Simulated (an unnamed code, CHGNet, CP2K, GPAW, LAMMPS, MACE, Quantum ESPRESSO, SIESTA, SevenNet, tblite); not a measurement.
# CP2K runs on glassy 69SiO2-19Al2O3-6SrO-6Li2O (mol %) (106 atoms)

Aim: run glassy 69SiO2-19Al2O3-6SrO-6Li2O (mol %) (106 atoms) in CP2K and see how near its forces come to a plane-wave reference.

Main program and level: CP2K 2026.2; the method is named at each step.

### Step 1. Set-up

The cell holds 106 atoms: 22 Si, 12 Al, 2 Sr, 4 Li and 66 O. Its edges and angles: a = 11.659 Å, b = 11.659 Å, c = 11.659 Å, α = 90.0°, β = 90.0°, γ = 90.0°. 106 atoms (22 Si, 12 Al, 2 Sr, 4 Li, 66 O) placed at random at 2.31 g/cm³, melted at 4000 K for 10 ps at fixed volume with the Morse and Coulomb pair potential with partial charges (Pedone, Malavasi, Menziani, Cormack and Segre, J. Phys. Chem. B 110, 11780 (2006)). Quenched from 4000 K to 300 K at 50 K/ps and fixed volume, held 5 ps.

The yardstick, on the same geometry:

* method: Kohn-Sham DFT, PBE, SSSP efficiency 1.3.0 pseudopotentials, plane waves (Quantum ESPRESSO 7.5); sssp-pbe-1.3.0-efficiency, cutoffs 60/480 Ry, Γ point
* r.m.s. force component: 1.325 eV/Å
* longest force: 5.255 eV/Å
* pressure: 1.859 GPa
* gap (highest filled to lowest empty level): 2.915 eV
* time: 4.8 min on 4 MPI ranks of Arm Neoverse V2, shared host
* CPU time: 19 min

### Step 2. PBE, DZVP-MOLOPT-SR, 600/50 Ry, OT DIIS

Method: Kohn-Sham DFT, PBE, GTH-PBE pseudopotentials, Gaussian and plane waves, DZVP-MOLOPT-SR-GTH, orbital transformation.

input.inp

```
&GLOBAL
  PROJECT cell
  RUN_TYPE ENERGY_FORCE
  PRINT_LEVEL LOW
&END GLOBAL
&FORCE_EVAL
  METHOD QS
  STRESS_TENSOR ANALYTICAL
  &DFT
    BASIS_SET_FILE_NAME BASIS_MOLOPT
    POTENTIAL_FILE_NAME GTH_POTENTIALS
    &MGRID
      CUTOFF 600
      REL_CUTOFF 50
      NGRIDS 5
    &END MGRID
    &QS
      EPS_DEFAULT 1.0E-12
    &END QS
    &SCF
      SCF_GUESS ATOMIC
      EPS_SCF 1.0E-06
      MAX_SCF 30
      &OT
        MINIMIZER DIIS
        PRECONDITIONER FULL_ALL
        ENERGY_GAP 0.001
      &END OT
      &OUTER_SCF
        EPS_SCF 1.0E-06
        MAX_SCF 8
      &END OUTER_SCF
      &PRINT
        &RESTART OFF
        &END RESTART
      &END PRINT
    &END SCF
    &XC
      &XC_FUNCTIONAL PBE
      &END XC_FUNCTIONAL
    &END XC
    &PRINT
      &MULLIKEN ON
      &END MULLIKEN
      &LOWDIN ON
      &END LOWDIN
      &MO_CUBES
        NHOMO 1
        NLUMO 4
        WRITE_CUBE F
      &END MO_CUBES
    &END PRINT
  &END DFT
  &SUBSYS
    &CELL
      A 11.65850 0.00000 0.00000
      B 0.00000 11.65850 0.00000
      C 0.00000 0.00000 11.65850
    &END CELL
    &COORD
      SCALED
      Si 0.28986 0.98696 0.72095
      Si 0.46497 0.47897 0.37632
      Si 0.86756 0.60227 0.55702
      Si 0.07645 0.11462 0.60846
      Si 0.35528 0.12961 0.38646
      Si 0.07948 0.62937 0.86353
      Si 0.64768 0.83036 0.21743
      Si 0.27953 0.40789 0.20722
      Si 0.86162 0.71171 0.13052
      Si 0.49198 0.28528 0.07973
      Si 0.87828 0.08836 0.79118
      Si 0.01057 0.02041 0.34711
      Si 0.76462 0.06518 0.23154
      Si 0.71918 0.23546 0.61794
      Si 0.86819 0.34836 0.41632
      Si 0.25927 0.71002 0.68309
      Si 0.95106 0.87014 0.93259
      Si 0.89122 0.22075 0.02832
      Si 0.50109 0.61745 0.61666
      Si 0.22024 0.64672 0.10028
      Si 0.11945 0.18784 0.15641
      Si 0.06734 0.75975 0.27910
      Al 0.52014 0.04211 0.57763
      Al 0.19100 0.99755 0.97042
      Al 0.14041 0.31104 0.46837
      Al 0.73919 0.36283 0.15838
      Al 0.71307 0.48424 0.74617
      Al 0.48357 0.65747 0.14527
      Al 0.34574 0.05042 0.11787
      Al 0.66622 0.81058 0.50413
      Al 0.61538 0.48585 0.98677
      Al 0.59120 0.25250 0.32543
      Al 0.13427 0.60000 0.49139
      Al 0.86874 0.49327 0.95948
      Sr 0.40961 0.81040 0.41147
      Sr 0.42630 0.77298 0.91741
      Li 0.68803 0.57624 0.26117
      Li 0.41200 0.10369 0.88145
      Li 0.73281 0.04512 0.45998
      Li 0.13100 0.40188 0.66287
      O 0.78736 0.71462 0.52026
      O 0.73086 0.71812 0.17321
      O 0.88320 0.60072 0.05053
      O 0.38696 0.36810 0.12558
      O 0.78149 0.13594 0.70766
      O 0.43710 0.16213 0.05953
      O 0.99454 0.09184 0.71884
      O 0.88151 0.95604 0.84694
      O 0.25397 0.20627 0.42989
      O 0.20802 0.11342 0.07808
      O 0.34280 0.44350 0.31844
      O 0.54234 0.72649 0.55470
      O 0.00154 0.63562 0.54704
      O 0.63732 0.82589 0.35160
      O 0.53877 0.60958 0.01657
      O 0.50303 0.58280 0.28366
[... 46 atom lines left out ...]
      O 0.42594 0.02358 0.70639
      O 0.32831 0.04575 0.26829
      O 0.88562 0.82306 0.04812
      O 0.73590 0.48776 0.89022
    &END COORD
    &KIND Si
      BASIS_SET DZVP-MOLOPT-SR-GTH-q4
      POTENTIAL GTH-PBE-q4
    &END KIND
    &KIND Al
      BASIS_SET DZVP-MOLOPT-SR-GTH-q3
      POTENTIAL GTH-PBE-q3
    &END KIND
    &KIND Sr
      BASIS_SET DZVP-MOLOPT-SR-GTH-q10
      POTENTIAL GTH-PBE-q10
    &END KIND
    &KIND Li
      BASIS_SET DZVP-MOLOPT-SR-GTH-q3
      POTENTIAL GTH-PBE-q3
    &END KIND
    &KIND O
      BASIS_SET DZVP-MOLOPT-SR-GTH-q6
      POTENTIAL GTH-PBE-q6
    &END KIND
  &END SUBSYS
  &PRINT
    &FORCES ON
    &END FORCES
    &STRESS_TENSOR ON
    &END STRESS_TENSOR
  &END PRINT
&END FORCE_EVAL
```

Run with:

```
> OMP_NUM_THREADS=1 mpirun -np 4 cp2k.psmp -i input.inp > output.txt
```

Numbers of over 12 decimals in the logs are rounded to 6 here.

Log:

```text
CP2K| version string:                                       CP2K version 2026.2
 CP2K| Input file name                                                 input.inp
 GLOBAL| Basis set file name                                        BASIS_MOLOPT
 GLOBAL| Potential file name                                      GTH_POTENTIALS
 GLOBAL| Run type                                                   ENERGY_FORCE
 GLOBAL| Total number of message passing processes                             4
 GLOBAL| Number of threads for this process                                    1
 TOTAL NUMBERS AND MAXIMUM NUMBERS
  Total number of            - Atomic kinds:                                   5
                             - Atoms:                                        106
                             - Shell sets:                                   106
                             - Shells:                                       528
                             - Primitive Cartesian functions:                498
                             - Cartesian basis functions:                   1454
                             - Spherical basis functions:                   1352
  Maximum angular momentum of- Orbital basis functions:                        2
                             - Local part of the GTH pseudopotential:          6
                             - Non-local part of the GTH pseudopotential:      3
 SCF PARAMETERS         Density guess:                                    ATOMIC
                        max_scf:                                              30
                        eps_scf:                                        1.00E-06
                        Outer loop SCF in use
                        eps_scf                                         1.00E-06
                        max_scf                                                8
 Extrapolation method: initial_guess
 Number of electrons:                                                        552
[... lines left out ...]
  Step     Update method      Convergence         Total energy    Change
[... lines left out ...]
  Core Hamiltonian energy:                                    888.798580
  Hartree energy:                                            1312.587126
  Exchange-correlation energy:                               -290.828916
  Total energy:                                             -1266.479487
  outer SCF iter =    1 RMS gradient =   0.31E-04 energy =      -1266.4794870995
  ----------------------------------- OT ---------------------------------------
  Minimizer      : DIIS                : direct inversion
                                         in the iterative subspace
                                         using   7 DIIS vectors
                                         safer DIIS on
  Preconditioner : FULL_ALL            : diagonalization, state selective
  Precond_solver : DEFAULT
  stepsize       :    0.15000000                  energy_gap     :    0.00100000
  eps_taylor     :   0.10000E-15                  max_taylor     :             4
  ----------------------------------- OT ---------------------------------------
  Step     Update method      Convergence         Total energy    Change
[...]
4 OT DIIS     0.15E+00     0.00000106     -1266.4805024013 -8.01E-06
     5 OT DIIS     0.15E+00     0.00000061     -1266.4805024173 -1.59E-08
  *** SCF run converged in     5 steps ***
  Electronic density on regular grids:       -552.0000000000        0.0000000000
  Core density on regular grids:              551.9999999996       -0.0000000004
  Total charge density on r-space grids:       -0.0000000004
  Total charge density g-space grids:          -0.0000000004
  Overlap energy of the core charge distribution:               1.35154e-06
  Self energy of the core charge distribution:              -3177.036278
  Core Hamiltonian energy:                                    888.797613
  Hartree energy:                                            1312.587255
  Exchange-correlation energy:                               -290.829094
  Total energy:                                             -1266.480502
  outer SCF iter =    2 RMS gradient =   0.61E-06 energy =      -1266.4805024173
  outer SCF loop converged in   2 iterations or   35 steps
 !-----------------------------------------------------------------------------!
                     Mulliken Population Analysis
 #  Atom  Element  Kind  Atomic population                           Net charge
       1     Si       1          3.262229                              0.737771
       2     Si       1          3.178376                              0.821624
       3     Si       1          3.319536                              0.680464
[...]
# Total charge                            552.000000                 -0.000000
 !-----------------------------------------------------------------------------!
 LOWDIN POPULATION ANALYSIS
 #  Atom  Element  Kind  Atomic population                           Net charge
[...]
105     O        5          6.514933                             -0.514933
     106     O        5          6.354994                             -0.354994
 # Total charge                            552.000000                 -0.000000
  Eigenvalues of the occupied subspace spin            1
      -1.62384665     -1.60330757     -1.57404504     -1.56842582
      -1.24087328     -1.22923779     -0.71851945     -0.69531606
      -0.69380550     -0.68560130     -0.68412241     -0.67870751
[...]
0.06122367      0.07316779      0.07850546      0.07999520
 Fermi Energy [eV] :    2.176780
  Using OT eigensolver for additional unoccupied orbitals spin            1
  Lowest Eigenvalues of the unoccupied subspace spin            1
 OT| Eigensolver reached convergence in 231 iterations
       0.18424773      0.21711007      0.23469574      0.23795649
 HOMO - LUMO gap [eV] :    2.836856
 ENERGY| Total FORCE_EVAL ( QS ) energy [hartree]          -1266.480502
 FORCES| Atomic forces [hartree/bohr]
 FORCES|   Atom     x               y               z               |f|
 FORCES|      1 -8.51592271E-03 -1.36540913E-02 -4.78668116E-02   5.04993743E-02
 FORCES|      2  3.30718217E-02  1.28914944E-02 -5.62297865E-03   3.59381957E-02
 FORCES|      3  3.48450989E-03  1.19017986E-02 -3.49881745E-02   3.71209775E-02
[...]
FORCES|    105 -1.02086713E-02  2.25592275E-02 -1.79001617E-02   3.05540751E-02
 FORCES|    106 -9.48448193E-03  6.01820958E-03  1.98006282E-02   2.27648660E-02
 FORCES| Sum    -4.90195964E-03 -2.33313205E-03 -4.05245796E-04
 FORCES| Total atomic force                                       5.44398178E-03
 STRESS| Analytical stress tensor [bar]
 STRESS|                        x                   y                   z
 STRESS|      x        2.92006301447E+04   1.32371855690E+04   1.13509293332E+04
 STRESS|      y        1.32371855690E+04  -2.48901324584E+03  -4.01294703787E+03
 STRESS|      z        1.13509293332E+04  -4.01294703787E+03   2.47701982076E+04
 STRESS| 1/3 Trace                                             1.71606050355E+04
```

Banners, paths, timers and routine set-up lines are dropped from the logs unmarked, and long logs keep their key lines alone; longer cuts are marked.

Compared with the plane-wave run:

```yaml
r_m_s_force_component: 1.293 eV/Å
r_m_s_difference_of_force_components: 100.1 meV/Å
longest_difference_of_force_vectors: 456 meV/Å
force_difference_over_r_m_s_force: 7.549 %
slope_of_forces_against_the_reference_s: 0.9731
correlation_of_force_components: 0.9974
spacing_of_highest_filled_and_lowest_empty_level: 2.837 eV
gap_difference: -0.0785 eV
pressure: 1.716 GPa
pressure_difference: -0.1429 GPa
```

Length of the force difference by element (eV/Å):

```tsv
element	atoms	mean	most
Al	12	0.21	0.46
Li	4	0.14	0.14
O	66	0.13	0.35
Si	22	0.19	0.39
Sr	2	0.18	0.23
```

Local excerpt of 10 atoms (numbers count through the whole input) about O73, which bears the longest force; x, y, z are measured from there.

```tsv
atom	x	y	z	distance (Å)	bonds	Mulliken charge (e)	Fx	Fy	Fz (eV/Å)
O73	0.00	0.00	0.00	0.00	3	-0.56	4.52	-2.28	0.77
Si16	-1.47	0.50	-0.25	1.57	4	0.71	-0.02	1.48	-2.10
Si19	1.35	-0.58	-1.03	1.79	4	0.80	-1.72	-2.82	1.14
O72	-1.25	2.05	0.22	2.41	3	-0.54	-0.01	1.71	0.79
O83	-1.68	0.28	-1.80	2.47	3	-0.62	0.09	0.70	-1.35
O97	-2.54	-0.29	0.55	2.62	2	-0.49	-2.26	-1.81	1.84
O52	1.83	0.69	-1.75	2.63	3	-0.60	0.99	3.57	-1.66
O60	2.40	-1.28	-0.07	2.72	2	-0.56	-1.05	0.10	0.88
Sr36	0.48	1.24	2.48	2.81	6	1.37	-0.10	-0.34	0.14
O77	0.83	-1.53	-2.31	2.89	2	-0.51	-0.59	-0.35	-0.03
```

Forces lie 7.5 % from the reference's.

### Step 3. PBE, SZV-MOLOPT-SR, 600/50 Ry, TRS4 filter 1e-03, SCF 1e-04

Method: Kohn-Sham DFT, PBE, GTH-PBE pseudopotentials, Gaussian and plane waves, SZV-MOLOPT-SR-GTH, linear-scaling purification of the density matrix.

input.inp

```
&GLOBAL
  PROJECT cell
  RUN_TYPE ENERGY_FORCE
  PRINT_LEVEL LOW
&END GLOBAL
&FORCE_EVAL
  METHOD QS
  STRESS_TENSOR ANALYTICAL
  &DFT
    BASIS_SET_FILE_NAME BASIS_MOLOPT
    POTENTIAL_FILE_NAME GTH_POTENTIALS
    &MGRID
      CUTOFF 600
      REL_CUTOFF 50
      NGRIDS 5
    &END MGRID
    &QS
      EPS_DEFAULT 1.0E-10
      LS_SCF T
    &END QS
    &LS_SCF
      PURIFICATION_METHOD TRS4
      EPS_FILTER 1.0E-03
      EPS_SCF 1.0E-04
      MAX_SCF 60
      S_PRECONDITIONER ATOMIC
      MIXING_FRACTION 0.45
      REPORT_ALL_SPARSITIES F
    &END LS_SCF
    &XC
      &XC_FUNCTIONAL PBE
      &END XC_FUNCTIONAL
    &END XC
    &PRINT
      &MULLIKEN ON
      &END MULLIKEN
    &END PRINT
  &END DFT
  &SUBSYS
    &CELL
      A 11.65850 0.00000 0.00000
      B 0.00000 11.65850 0.00000
      C 0.00000 0.00000 11.65850
    &END CELL
    &COORD
      SCALED
[... 106 atom lines left out: the same atoms as in the first run ...]
    &END COORD
    &KIND Si
      BASIS_SET SZV-MOLOPT-SR-GTH-q4
      POTENTIAL GTH-PBE-q4
    &END KIND
    &KIND Al
      BASIS_SET SZV-MOLOPT-SR-GTH-q3
      POTENTIAL GTH-PBE-q3
    &END KIND
    &KIND Sr
      BASIS_SET SZV-MOLOPT-SR-GTH-q10
      POTENTIAL GTH-PBE-q10
    &END KIND
    &KIND Li
      BASIS_SET SZV-MOLOPT-SR-GTH-q3
      POTENTIAL GTH-PBE-q3
    &END KIND
    &KIND O
      BASIS_SET SZV-MOLOPT-SR-GTH-q6
      POTENTIAL GTH-PBE-q6
    &END KIND
  &END SUBSYS
  &PRINT
    &FORCES ON
    &END FORCES
    &STRESS_TENSOR ON
    &END STRESS_TENSOR
  &END PRINT
&END FORCE_EVAL
```

Run with:

```
> OMP_NUM_THREADS=2 cp2k.psmp -i input.inp > output.txt
```

Log:

```text
CP2K| version string:                                       CP2K version 2026.2
 CP2K| Input file name                                                 input.inp
 GLOBAL| Basis set file name                                        BASIS_MOLOPT
 GLOBAL| Potential file name                                      GTH_POTENTIALS
 GLOBAL| Run type                                                   ENERGY_FORCE
 GLOBAL| Total number of message passing processes                             1
 GLOBAL| Number of threads for this process                                    2
[... lines left out ...]
 Re-scaling the density matrix to get the right number of electrons
[... lines left out ...]
 SCF run converged in     4 steps.
[... lines left out ...]
     106     O        5          6.917051                             -0.917051
 # Total charge                            552.589518                 -0.589518
 !-----------------------------------------------------------------------------!
 ENERGY| Total FORCE_EVAL ( QS ) energy [hartree]          -1259.026151
 FORCES| Atomic forces [hartree/bohr]
 FORCES|   Atom     x               y               z               |f|
 FORCES|      1 -7.28108859E-03 -3.49504714E-02 -7.34280064E-02   8.16469340E-02
 FORCES|      2  1.98172908E-02  1.02472789E-02  1.55346478E-02   2.71856032E-02
 FORCES|      3 -7.00444110E-04  2.70495215E-02 -4.87300354E-02   5.57385287E-02
[...]
FORCES|    105 -2.12102166E-02  3.67880585E-02 -8.52263022E-03   4.33113121E-02
 FORCES|    106 -8.62876900E-03  7.04864775E-03  2.20240091E-02   2.46818975E-02
 FORCES| Sum    -5.73503811E-03 -3.01311030E-03  8.24111060E-04
 FORCES| Total atomic force                                       6.53059376E-03
 STRESS| Analytical stress tensor [bar]
 STRESS|                        x                   y                   z
 STRESS|      x        2.07113135511E+05   1.34526534347E+04   1.44651024255E+04
 STRESS|      y        1.34526534347E+04   1.70561506728E+05  -4.19581420068E+03
 STRESS|      z        1.44651024255E+04  -4.19581420068E+03   1.97664875392E+05
 STRESS| 1/3 Trace                                             1.91779839210E+05
```

Compared with the plane-wave run:

```yaml
r_m_s_force_component: 1.952 eV/Å
r_m_s_difference_of_force_components: 932.3 meV/Å
longest_difference_of_force_vectors: 3073 meV/Å
force_difference_over_r_m_s_force: 70.33 %
slope_of_forces_against_the_reference_s: 1.338
correlation_of_force_components: 0.908
pressure: 19.18 GPa
pressure_difference: 17.32 GPa
energy_less_the_same_level_run_s: 34.81 meV/atom
r_m_s_force_difference_from_the_same_level_run: 54.64 meV/Å
```

This is a coarse setting, run to see what it loses.

Against the first run (7.5 %), the force difference from the reference is 70 % (4 SCF steps against 35).

(Continued in part 2 of 3.)

[Also dropped from logs without a mark: logging warnings of Python, and SIESTA's first energy breakdown and zero terms.]

[Logs are printed without paths, hosts, clocks, repeated set-up lines and the standing remarks that a program may print on its own settings, such as how far it seeks lower states.]

[Hosts, paths, dates, database ids (printed as entryN), source tags and the programs' standing remarks are cut or masked in the printed files.]
